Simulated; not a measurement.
# ZrO2 (P2_1/c): Ti_Zr, q = −1, part 2 of 2

One charge state (−1) of a substitutional impurity in ZrO2 (P2_1/c), run in a cell of 96 host atoms with 1 Zr taken out and 1 Ti put in.

Plane-wave PAW DFT, r2SCAN; relaxation and single points of a defect supercell at fixed charge in a uniform background.

So far: Set-up; Geometry, r2SCAN.

### Step 2. Geometry, r2SCAN (continued)

Level of this step: plane-wave PAW DFT, r2SCAN; relaxation of all atoms of a defect supercell at fixed charge in a uniform background; PAW set soft_1.

Relaxation path:

```
step  energy less that of the first step (eV)  largest force component (eV/Å)
   1                                   0.0000                          2.0576
   2                                  -1.1215                          1.1546
   3                                  -1.8401                          1.3427
   4                                  -1.9270                          1.0113
   5                                  -2.0373                          0.0830
   6                                  -2.0398                          0.0441
   7                                  -2.0405                          0.0126
```

The atoms that moved most (Å, from the sites as typed, ahead of the random displacement, the mean shift of all atoms taken out):

```
atom      dx      dy      dz  length
Zr62  -0.039   0.043  -0.003   0.058
 O77   0.034  -0.020   0.038   0.055
Ti88  -0.017   0.017  -0.049   0.055
 Zr1   0.031  -0.004   0.033   0.045
Zr38   0.037  -0.022   0.006   0.043
Zr86  -0.025  -0.033  -0.008   0.042
Zr87   0.005  -0.029  -0.027   0.040
 O90   0.006  -0.035   0.014   0.038
```

The largest force component ends at 0.0126 eV/Å, within the tolerance of 0.02 eV/Å. The energy fell by 2.04 eV, counted from the randomly displaced start.

Neighbours of Ti88 at the end:

```
atom  distance (Å)
 O90         2.026
 O24         2.048
 O77         2.057
 O91         2.185
 O68         2.185
 O58         2.265
 O93         2.308
 Zr1         3.262
```

### Step 3. Single point on the relaxed structure

The relaxed structure is kept and the sampling changed to a 2×2×2 shifted mesh. This run also reports how far each state near the gap is spread, and the spin density at the nuclei.

The sampling is now a 2×2×2 shifted mesh.

qm1_M1.point/input.yaml reads:

```yaml
crystal:
  checkpoint: "../qm1_M1.relax.run"
  host: checkpoint
total_charge: -1
basis:
  ecutwfc: 500
  xc_grid: 2
hamiltonian:
  xc: r2scan
  pseudopotentials: { kind: paw, paw: { folder: soft_1 } }
kpoints:
  mp_grid: { grid: [2, 2, 2], shift: [0.5, 0.5, 0.5] }
magnetization:
  spin_polarized: true
  initial_magnetization: 1
  spin_locking: { lock_magnetization: hard }
scf:
  occupations: { method: fermi_dirac, width: 0.01 }
  max_iter: 80
output:
  forces: true
  eigenvalues: true
  charged_corrections:
    epsilon: [[5.41, 0.0, 0.17], [0.0, 5.46, 0.0], [0.17, 0.0, 5.06]]
    static_epsilon: [[24.57, 0.0, 1.56], [0.0, 22.75, 0.0], [1.56, 0.0, 17.9]]
    defect_position: [0.638072, 0.521056, 0.60488]
  eigenstates: { localisation: true }
  populations: true
  efg: {}
  band_densities: [{ bands: [v1, v1] }, { bands: [c1, c1] }]
  write_density: true
  write_potential: true
  volumetric_format: npy
  elf: true
checkpoint:
  read: "../qm1_M1.relax.run"
  write: "../qm1_M1.point.run"
  compress: false
  write_wavefunctions: false
  write_every: 100000
```

On the command line:

```
$ dft run input.yaml --threads 8 --pin off --max-ram 15073MiB --backend cpu --events-out ev --progress --plain --runs-dir out
```

Numbers of over 12 decimals in the logs are rounded to 6 here.

The log of the run:

```text
[...]
crystal.checkpoint: the structure is that of <dir>, a `relax` run, at its step 7: its result, under r2scan at a charge of -1 e; 96 atoms read, 0 with a starting moment; crystal.structure_sha256 for this input is
Zr: output.efg is read without spin–orbit coupling, which moves field gradients at and beside such atoms by some per cent and up to a factor of two; PAW files take it under magnetization.noncollinear and magnetization.spin_orbit
[...]
Crystal: 96 atoms, lattice volume = 1132.759 Å³
Basis set: ecut = 500 eV, 28759 PW (Γ), exchange–correlation on 160×160×160 points (8 copies of the dense FFT grid, shifted against one another)
Bands: 481, of which v1, the nominal top of the filled ones, is band 385 counted from 1 (384 counted from 0)
Symmetry: 1 space group operations
[...]
k-points: 4 of 8 (time reversal used)
[...]
Stability of the state it starts from, as read at its close in the collinear treatment: not read, because the mixer in use, unlike msr1, does not test its closes by its own steps (another_mixer); its run was given moments
Starting moments: Σ|m| = 1 μB on 96 of 96 sites; this step starts from the density that it was given
[...]
SCF iter   6: F=-169118.670718 eV  HF=-169118.670718 eV  |F-HF|=9.28e-9  |Δ(HF+E_count)|=   1.16e-8  Δρ=1.50e-6 (↑1.50e-6 ↓1.07e-6)  dr2=3.09e-8  dr2_τ=6.14e-10  dr2_m=7.74e-10  M=1.000 μB ∫|m|=1.117 μB  ethr=6.36e-12  ⟨swp⟩=7.8  Hψ=19087  notcnv=0
SCF 1 converged in 6 iterations: F = -169118.670718 eV  dr2 = 3.09e-8
[...]
this state was not tested for a lower state beside it, because the mixer in use, unlike msr1, does not test its closes by its own steps (another_mixer; see scf.mixing.algorithm and scf.lower_state_search)
SCF converged after 6 iterations
Magnetization: 1.0000 μB (385.0000 up, 384.0000 down)
Absolute magnetization: 1.1149 μB (∫|ρ↑−ρ↓|, with the PAW one-centre terms)
[...]
Per-site moments (μB) at R_I (Å): [(0.000784551, 0.846472), (4.178247323062856e-5, 0.845715), (0.000325454, 0.848713), [... 93 left out ...]
Free energy (F): -169118.670718 eV
[...]
Internal energy: -169118.670718 eV  (E = F + TS)
E sigma→0 (E₀):  -169118.670718 eV
Fermi energy:    13.590763 (↑ 13.590763, ↓ 12.021559) eV
[...]
--- Forces (eV/Å), atoms counted from 1 ---
  atom   1  Zr    -0.00375541     0.00213897    -0.00729919
  atom   2  Zr    -0.00273116     0.00146624     0.00284081
  [... 21 atoms left out ...]
  atom  24  O     -0.00755106    -0.00746053    -0.00742427
  [... 33 atoms left out ...]
  atom  58  O      0.00057038     0.00459807    -0.00272601
  [... 9 atoms left out ...]
  atom  68  O      0.00638788     0.01247131     0.00393668
  [... 8 atoms left out ...]
  atom  77  O     -0.00204348    -0.00927317     0.00465580
  [... 9 atoms left out ...]
  atom  87  Zr    -0.00029265    -0.00035007    -0.00784263
  atom  88  Ti     0.00363106     0.00402573     0.00854159
  [... 1 atom left out ...]
  atom  90  O     -0.00312274     0.00780651     0.00000493
  atom  91  O      0.00701652     0.00063460     0.00096824
  [... 1 atom left out ...]
  atom  93  O      0.00125649    -0.00433860     0.00271156
  [... 3 atoms left out ...]
  max |Σ_I F_I| component: 2.18e-3 eV/Å
--- PAW observables at the nuclei: V_zz in 10²¹ V/m², potentials from the cell's mean, atoms counted from 1 ---
  atom   1  Zr V_zz =    +5.296746   η = 0.3041   by run symmetry: allowed
            electrostatic potential = -5924.468055 V   contact ρ = 508398.613550 e/Å³   contact ρ_s (e/Å³): all electrons +0.018253, valence +0.019691
  [... 44 lines on atoms farther from the defect left out ...]
  atom  24  O  V_zz =    -1.445754   η = 0.6972   by run symmetry: allowed
[...]
atom  58  O  V_zz =    +1.495063   η = 0.4248   by run symmetry: allowed
[...]
atom  68  O  V_zz =    -1.074833   η = 0.6613   by run symmetry: allowed
[...]
atom  77  O  V_zz =    +0.981247   η = 0.7741   by run symmetry: allowed
[...]
atom  87  Zr V_zz =    +4.507939   η = 0.3122   by run symmetry: allowed
[...]
atom  88  Ti V_zz =    +9.655233   η = 0.4550   by run symmetry: allowed
[...]
atom  90  O  V_zz =    +1.863453   η = 0.7638   by run symmetry: allowed
[...]
atom  91  O  V_zz =    +1.100701   η = 0.8509   by run symmetry: allowed
[...]
atom  93  O  V_zz =    +1.209268   η = 0.6130   by run symmetry: allowed
[...]
F Makov-Payne    = n/a  (the rows are of the electrons' constant alone; dft place-levels tells what screens the charge)
[...]
--- Band table (eV; the first three rows and the last of 8) ---
[...]
[... further k-points left out ...]
--- Löwdin populations: 96 sites ---
  site symbol       q [e]    m [muB]
     0     Zr     10.4551     0.0025
     1     Zr     10.4578     0.0001
  [... 21 atoms left out ...]
    23      O      6.7145    -0.0015
  [... 33 atoms left out ...]
    57      O      6.7557    -0.0021
  [... 9 atoms left out ...]
    67      O      6.7731    -0.0023
  [... 8 atoms left out ...]
    76      O      6.7115    -0.0119
  [... 9 atoms left out ...]
    86     Zr     10.4642     0.0081
    87     Ti     10.6417     0.9303
  [... 1 atom left out ...]
    89      O      6.7274    -0.0038
    90      O      6.7650     0.0018
  [... 1 atom left out ...]
    92      O      6.7591    -0.0030
  [... 3 atoms left out ...]
  spilling = 0.004182 (of n_electrons = 769.000000)
--- Band densities, each state counted as filled ---
  window                                       electrons  max residual (eV)  cut levels
  bands: [v1, v1]                    1.000000 + 1.000000             1.1e-4           0
  bands: [c1, c1]                    1.000000 + 1.000000             4.0e-4           0
```

It took 6.9 min on 8 threads of Arm Neoverse V1, shared host; peak memory 11 GiB; 53 min of CPU time.

Under r2SCAN at a 2×2×2 shifted mesh the largest force component on this structure is 0.01 eV/Å.

States next to the filling edge at the first k-point, on the run's own zero (eigenstates.tsv). The participation number counts the atoms that a state is spread over, of 96; bands count from 0.

```
spin  band  energy (eV)  occupation  participation  largest share on  share
down   378        9.501        1.00           47.7               O90   0.04
down   379        9.532        1.00           39.6               O90   0.08
down   380        9.609        1.00           58.3               O24   0.04
down   381        9.643        1.00           41.6               O90   0.06
down   382        9.815        1.00           24.5               O96   0.06
down   383        9.853        1.00           22.3               O24   0.10
down   384       14.194        0.00           60.9              Ti88   0.04
down   385       14.310        0.00           64.7              Zr87   0.03
down   386       14.392        0.00           52.7              Ti88   0.07
down   387       14.475        0.00           13.2              Ti88   0.25
down   388       14.505        0.00           49.0              Zr40   0.05
  up   379        9.527        1.00           42.1               O90   0.07
  up   380        9.606        1.00           59.4               O24   0.03
  up   381        9.642        1.00           42.1               O90   0.05
  up   382        9.814        1.00           25.2               O96   0.06
  up   383        9.851        1.00           23.4               O24   0.09
  up   384       13.198        1.00            1.7              Ti88   0.76
  up   385       13.983        0.00            2.5              Ti88   0.63
  up   386       14.228        0.00           53.6              Ti88   0.05
  up   387       14.329        0.00           59.7              Zr73   0.03
  up   388       14.419        0.00           57.2               Zr4   0.04
  up   389       14.488        0.00           25.6              Ti88   0.15
```

Under r2SCAN at the first k-point of a 2×2×2 shifted mesh, the highest filled state is spin up, spread over 2 of 96 atoms, and the lowest empty one, 0.78 eV above it, is spin up, spread over 2 of 96 atoms.

Löwdin populations of the atoms near the centre, and their excess over far atoms of the same element, which can also hold differences between inequivalent host sites (the log counts sites from 0):

```
atom  distance from the centre (Å)  electrons  excess
Ti88                          0.05     10.642       -
 O90                          2.02      6.727  -0.008
 O24                          2.06      6.715  -0.021
 O77                          2.11      6.711  -0.024
 O68                          2.14      6.773   0.038
 O91                          2.20      6.765   0.030
 O93                          2.27      6.759   0.024
 O58                          2.28      6.756   0.021
```

The largest moments in the atoms' spheres: Ti88 0.68, O77 -0.01, Zr14 0.01, Zr38 0.00, O91 0.00, Zr49 0.00 μB.

Contact couplings A = (2/3) μ0 ge μB gN μN ρs / (2S h), for each element's most abundant magnetic isotope:

```
atom  isotope  distance from the centre (Å)  contact spin density (e/Å³)  A (MHz)
Ti88     47Ti                          0.05                       -0.677     25.3
Zr87     91Zr                          3.39                       0.0684     -4.2
Zr49     91Zr                          3.46                       0.0465     -2.9
 O77      17O                          2.11                      -0.0292      2.6
 O24      17O                          2.06                      -0.0267      2.4
 O90      17O                          2.02                      -0.0259      2.3
Zr14     91Zr                          3.90                      -0.0276      1.7
Zr38     91Zr                          3.89                      -0.0250      1.5
Zr62     91Zr                          3.41                      -0.0213      1.3
 O68      17O                          2.14                      -0.0137      1.2
```

Spin density in the ab plane at fractional z = 0.605, through the centre, with atoms of Zr and O and Ti within 0.45 Å of it.

Ten even steps from '_' (-0.01 e/Å³) to '@' (0.71 e/Å³), each cell a mean:
```
__________________________________________________________
__________________________________________________________
__________________________________________________________
__________________________________________________________
__________________________________________________________
__________________________________________________________
__________________________________________________________
__________________________________________________________
______________________________________..__________________
____________________________________--==__________________
______________________________..==**%%##::..______________
________________________________--##@@@@%%--______________
__________________________________::##::::..______________
__________________________________..::____________________
__________________________________________________________
__________________________________________________________
__________________________________________________________
__________________________________________________________
__________________________________________________________
__________________________________________________________
__________________________________________________________
__________________________________________________________
__________________________________________________________
__________________________________________________________
```
Columns run along a (10.3 Å), rows up along b (10.5 Å). Atoms in or near the plane, at fractional coordinates: Zr at (0.36, 0.27), Zr at (0.14, 0.02), O at (0.47, 0.42), Zr at (0.37, 0.77), Zr at (0.14, 0.52), O at (0.47, 0.92), Zr at (0.86, 0.27), Zr at (0.64, 0.02), O at (0.97, 0.42), Zr at (0.86, 0.77), Ti at (0.64, 0.52), O at (0.97, 0.92).

Electrostatic potential energy in the ab plane at fractional z = 0.605, through the centre, with atoms of Zr and O and Ti within 0.45 Å of it. With pseudopotentials it is smooth inside the atoms' cores, unlike the true potential.

Ten even steps from '_' (-44 eV) to '@' (17 eV), each cell a mean:
```
####==..__::++%%@@@@@@@@%%****%%**::__..--##%%@@@@@@@@##**
==%%##**++##%%@@@@@@@@@@**----**%%##****##%%@@@@@@@@%%==--
++@@@@@@%%@@@@@@@@%%%%%%**====##@@@@%%@@@@@@@@%%%%%%%%==--
@@@@@@@@@@@@@@@@%%**++++####%%@@@@@@@@@@@@@@%%##++++**##%%
@@@@@@@@@@@@@@%%**::__..==##@@@@@@@@@@@@@@%%##--__..--**%%
@@@@@@@@@@@@@@%%++..____--##@@@@@@@@@@@@@@%%**::____::**%%
@@@@@@@@@@@@@@%%**--..::++%%@@@@@@@@@@@@@@%%##==::::==##@@
%%%%@@@@@@@@@@@@%%##**##%%@@@@%%@@@@@@@@@@@@%%##****##%%@@
%%%%%%%%%%%%%%@@@@@@@@@@@@@@@@%%@@@@%%%%@@@@@@@@@@@@@@@@@@
@@%%**==--==##%%@@@@@@@@@@@@@@@@%%**++++##%%@@@@@@@@@@@@@@
@@**::______==##@@@@@@@@@@@@@@%%**--::::==##@@@@@@@@@@@@@@
%%**..______--##@@@@@@@@@@@@@@%%++::::::--##@@@@@@@@@@@@@@
####==..__::++%%@@@@@@@@@@##**%%##==----++%%@@@@@@@@@@##**
==%%##**++**%%@@@@@@@@@@**----**%%%%####%%@@@@@@@@@@%%==--
++@@@@@@%%@@@@@@@@%%%%%%**--==##@@@@@@@@@@@@@@%%%%%%##++--
@@@@@@@@@@@@@@%%##++==++####%%@@@@@@@@@@@@@@%%**====**##%%
@@@@@@@@@@@@@@%%++..__..==##@@@@@@@@@@@@@@%%**::____--**%%
@@@@@@@@@@@@@@%%==..____--##@@@@@@@@@@@@@@%%**::____::**%%
@@@@@@@@@@@@@@%%**--::--++%%@@@@@@@@@@@@@@%%##==::::++##@@
%%%%@@@@@@@@@@@@%%######%%@@%%%%@@@@@@@@@@@@%%%%####%%@@@@
%%%%%%%%%%%%%%@@@@@@@@@@@@@@@@%%%%%%%%%%%%@@@@@@@@@@@@@@@@
@@%%**==--==##%%@@@@@@@@@@@@@@@@##++----**%%@@@@@@@@@@@@@@
@@**::______==%%@@@@@@@@@@@@@@%%==..____::**%%@@@@@@@@@@@@
%%**..______--##@@@@@@@@@@@@@@%%==______..++%%@@@@@@@@@@@@
```
Columns run along a (10.3 Å; values clipped at the 3rd and 97th percentile), rows up along b (10.5 Å). Atoms in or near the plane, at fractional coordinates: Zr at (0.36, 0.27), Zr at (0.14, 0.02), O at (0.47, 0.42), Zr at (0.37, 0.77), Zr at (0.14, 0.52), O at (0.47, 0.92), Zr at (0.86, 0.27), Zr at (0.64, 0.02), O at (0.97, 0.42), Zr at (0.86, 0.77), Ti at (0.64, 0.52), O at (0.97, 0.92).

Valence density in the ab plane at fractional z = 0.605, through the centre, with atoms of Zr and O and Ti within 0.45 Å of it. It is the smooth field of the valence electrons, not physical close to the nuclei.

Values in units of 1e0 e/Å³, 13 rows by 16 columns, each cell a mean:
```
1.4 1.2 2.0 0.7 0.1 0.1 0.6 2.8 1.5 1.2 2.0 0.7 0.1 0.1 0.6 2.8
1.2 0.2 0.1 0.2 0.2 0.3 0.8 2.7 1.2 0.2 0.1 0.2 0.2 0.3 0.8 2.7
0.1 0.0 0.0 0.1 0.6 2.6 2.2 0.4 0.1 0.0 0.0 0.1 0.7 2.8 2.0 0.4
0.5 0.2 0.1 0.1 0.4 2.0 1.7 0.4 0.4 0.2 0.1 0.1 0.6 2.2 1.6 0.4
0.9 0.5 0.2 0.2 0.3 0.3 0.2 0.3 0.8 0.4 0.2 0.2 0.3 0.3 0.2 0.3
0.3 1.8 3.0 1.2 0.2 0.1 0.1 0.1 0.3 2.3 5.0 1.0 0.2 0.1 0.1 0.1
0.7 2.3 3.6 1.5 0.1 0.1 0.2 0.9 0.6 3.0 6.6 1.5 0.1 0.1 0.2 0.9
1.9 0.4 0.5 0.3 0.1 0.1 0.9 4.0 1.9 0.3 0.3 0.2 0.1 0.1 0.8 4.0
0.4 0.1 0.1 0.1 0.4 1.4 1.3 1.0 0.4 0.1 0.1 0.1 0.5 1.5 1.3 0.9
0.2 0.1 0.0 0.1 0.7 3.1 2.6 0.4 0.2 0.1 0.0 0.1 0.8 3.2 2.3 0.3
0.9 0.4 0.1 0.1 0.3 0.7 0.5 0.4 0.9 0.4 0.1 0.1 0.3 0.7 0.4 0.4
0.5 0.8 1.2 0.5 0.3 0.2 0.1 0.2 0.5 0.8 1.2 0.5 0.3 0.2 0.1 0.2
0.4 2.7 4.0 1.8 0.1 0.1 0.1 0.2 0.3 2.7 4.0 1.9 0.1 0.1 0.1 0.2
```
Columns run along a (10.3 Å), rows up along b (10.5 Å). Atoms in or near the plane, at fractional coordinates: Zr at (0.36, 0.27), Zr at (0.14, 0.02), O at (0.47, 0.42), Zr at (0.37, 0.77), Zr at (0.14, 0.52), O at (0.47, 0.92), Zr at (0.86, 0.27), Zr at (0.64, 0.02), O at (0.97, 0.42), Zr at (0.86, 0.77), Ti at (0.64, 0.52), O at (0.97, 0.92).

From the caveats of place-levels on the r2SCAN run of this state at a 2×2×2 shifted mesh, each cut to its opening words:

- charge −1 (1 μB): flagged: stability check not made

### Step 4. Summary of results

| Quantity | Value |
| --- | --- |
| charge | −1 |
| total moment | 1.00 μB, locked in the input |
| energy gained in the first finished relaxation of this state as set up | 2.04 eV, from the randomly displaced start |
| largest displacement from the ideal sites | 0.06 Å |
| neighbours of Ti88 | O 2.03, O 2.05, O 2.06, O 2.18, O 2.19, O 2.26, O 2.31 Å |
| correction by place-levels, image charge and alignment (r2SCAN) | 0.17 eV |
| move of Ti88 off its site | 0.05 Å |
| highest filled state at the first k-point | spin up, spread over 2 of 96 atoms |
| lowest empty state at the first k-point | 0.78 eV above it, spin up, spread over 2 of 96 atoms |
| largest moment in an atom's sphere | 0.68 μB on Ti88 |
| largest contact hyperfine coupling | 25 MHz (47Ti, Ti88) |

What this shows: At charge −1 the cell relaxes by 2.04 eV from its start (a figure that depends in part on that start) in its first finished relaxation; after the last one (r2SCAN) atoms stand up to 0.06 Å from the ideal sites; at the first k-point the highest filled state is spread over 2 of 96 atoms and the lowest empty one lies 0.78 eV above it. place-levels (r2SCAN) holds charge −1 at 1 μB, and puts (0/−1) at 3.33 eV above the valence top, with a gap of 4.16 eV. The energy fell by 2.040 eV from the randomly displaced start; against the sites as typed, Zr62 ends farthest off, by 0.06 Å, once the mean shift is taken out. Against a neutral run at the same places, place-levels reads the difference in charge as narrow (1.07 Å where it is widest against the cell, wide from 1.76 Å); the carrier so read can be that of either run. Keep in mind: r2SCAN makes the gap too small and tends to spread out bound carriers.

[Logs are printed without paths, hosts, clocks, repeated set-up lines and the standing remarks that a program may print on its own settings, such as how far it seeks lower states.]

[Hosts, paths, dates, database ids (printed as entryN), source tags and the programs' standing remarks are cut or masked in the printed files.]

[A defect's name tells the site on which it was built; relaxed atoms can leave that site.]

[For some hosts the program warned that the k-mesh of the response run may be too coarse for force constants and the static dielectric constant; such warnings are not shown here.]
